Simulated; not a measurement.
A series of runs on SnO2 (Cassiterite).

It takes space group P4_2/mnm (No. 136, tetragonal). The conventional cell has a = 4.738 Å, b = 4.738 Å, c = 3.187 Å, α = 90.00°, β = 90.00°, γ = 90.00°. Sn has 6 O at 2.05 to 2.06 Å nearest. Nearest to O lie 3 Sn at 2.05 to 2.06 Å. Farther neighbours and most contacts between anions are not listed.

```
Sn O
1.0
     4.73800    0.00000    0.00000
     0.00000    4.73800    0.00000
     0.00000    0.00000    3.18650
Sn O
2 4
Direct
  0.00000 0.00000 0.00000
  0.50000 0.50000 0.50000
  0.30710 0.30710 0.00000
  0.19290 0.80710 0.50000
  0.69290 0.69290 0.00000
  0.80710 0.19290 0.50000
```

The cell and positions come from the Crystallography Open Database and are kept as given unless a step says otherwise. PAW set soft_2, made with PBE.

Gaps on one mesh (4×4×4 mesh, 298 empty bands, screening to 150 eV) as the start is changed. Program: an electronic-structure code.

| run | exact-exchange fraction | start gap (eV) | G0W0 gap (eV) |
| --- | --- | --- | --- |
| PBE | 0 | 1.281 | 2.783 |
| PBE with 5 % exact exchange | 0.05 | 1.757 | 3.032 |
| PBE with 15 % exact exchange | 0.15 | 2.742 | 3.485 |
| PBE with 30 % exact exchange | 0.3 | 4.286 | 4.095 |
| PBE with 40 % exact exchange | 0.4 | 5.352 | 4.467 |

Q: Fit the last column against the exact-exchange fraction by a straight line and predict the withheld run, PBE with 35 % exact exchange (exact-exchange fraction = 0.35). How good is the prediction?

Least squares: the means are x = 0.18 and y = 3.572 eV; Σ(x − x̄)(y − ȳ) = 0.4743 and Σ(x − x̄)² = 0.113, so the slope is 4.197.

G0W0: 2.817 +4.1973 x eV, with an r.m.s. residual of 0.028 eV. It predicts 4.286 eV; the run gave 4.284 eV, a miss of −0.002 eV, 0 % of the range of the series. The miss is well under the scatter of the fit, which is partly luck.

The start's gap rises by 10.18 eV per unit and the G0W0 gap by 4.20 eV, 41 % of it: G0W0 removes part of the dependence on its start, not all.

Limits: not at the basis limit; no spin-orbit coupling; coarse k mesh.

Wall times in the study that this comes from, which may hold more runs than are used here (G0W0, SnO2, 6 atoms, k-mesh 4×4×4, cutoff 420 eV, 298 empty bands, screening cutoff 150 eV, contour deformation), all on 1 × NVIDIA H100 80GB HBM3 (shared by up to 6 runs) with 2 threads of AMD EPYC 7R13 (Zen 3), shared host:

| level | runs | wall time |
| --- | --- | --- |
| PBE | 1 | 11 s |
| PBEh | 5 | 32 to 53 s each |

[Paths, hosts, dates, memory and timing lines, banners, echoed tables and standing remarks are left out of the program output.]

[Logs are printed without paths, hosts, clocks, repeated set-up lines and the standing remarks that a program may print on its own settings, such as how far it seeks lower states.]

[Runs of the session that timed out or met a known fault of the program may be left out.]

[Cells called generated may have been cut or substituted from an entry of the Crystallography Open Database or the Materials Project.]

[Hosts, paths, dates, database ids (printed as entryN), source tags and the programs' standing remarks are cut or masked in the printed files.]
